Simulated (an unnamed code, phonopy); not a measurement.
# Be2C: pressure against volume, fitted and tested on a withheld row

The database entry behind the starting cell differs from later determinations by our own check (0.1 to 0.3 % short, probably kX units), so it need not match the best structure at ambient conditions.

System: Be2C, 2 Be and 1 C in the cell, space group Fm-3m. From the study “Be2C (Fm-3m): phonons against volume”.

Method: DFT LDA, scalar-relativistic, plane waves, PAW (unnamed code). Settings shared by all rows: cutoff 420 eV.

Results; the value marked ? is withheld:

| volume (Å³/atom) | pressure (GPa) |
| --- | --- |
| 6.2856 | 6.96 |
| 6.3828 | 3.36 |
| 6.48 | 0.00 |
| 6.5772 | ? |
| 6.6744 | -6.08 |
| 6.804 | -9.70 |

Q: Choose a law, fit it, and give the withheld pressure (volume = 6.5772 Å³/atom).

**Law.** The bulk modulus is B = −dP/d ln V, and it changes with volume, so the pressure is fitted as a parabola in u = ln(V/6.5772). In symbols, P = c0 + c1 u + c2 u², with pressure in GPa.

**Fit.** Least squares on 5 rows gives c0 = -3.1466, c1 = -205.863 and c2 = 373.164.

| volume (Å³/atom) | u | computed | fit | computed − fit |
| --- | --- | --- | --- | --- |
| 6.2856 | -0.045348 | 6.96 | 6.956 | 0.004 |
| 6.3828 | -0.030002 | 3.36 | 3.366 | -0.006 |
| 6.48 | -0.014889 | 0.00 | 0.001 | -0.001 |
| 6.6744 | 0.01467 | -6.08 | -6.086 | 0.006 |
| 6.804 | 0.033902 | -9.70 | -9.697 | -0.003 |

At V = 6.5772, where u = 0, the slope gives B = −dP/d ln V = 206 GPa. The fit crosses zero pressure at u = -0.0149, V = 6.48 Å³/atom.

**Prediction.** At volume = 6.5772 Å³/atom, u = 0, so the law predicts -3.147 GPa. The computed value is -3.14 GPa, within one unit of its last digit of the prediction. The row lies between fitted rows, so this is an interpolation. The miss is of the size of the rounding of the printed values.

Wall times in the study that this comes from, which may hold more runs than are used here (unnamed code, LDA, Be2C, 3 atoms, cutoff 420 eV), all on 4 threads of Arm Neoverse V1, shared host:

| run | k-mesh | q-mesh | runs | wall time |
| --- | --- | --- | --- | --- |
| SCF | 8×8×8 | – | 1 | 0.3 s |
| cell relaxation | 8×8×8 | – | 1 | 0.95 s |
| cell relaxation | 12×12×12 | – | 2 | 0.81 to 1.4 s each |
| DFPT phonons | 12×12×12 | 4×4×4 | 6 | 52 to 60 s each |
| SCF | 12×12×12 | – | 5 | 0.41 to 0.99 s each |

[Hosts, paths, dates, database ids (printed as entryN), source tags and the programs' standing remarks are cut or masked in the printed files.]

[A step with changed settings may run another functional than the one named; its input shows which.]
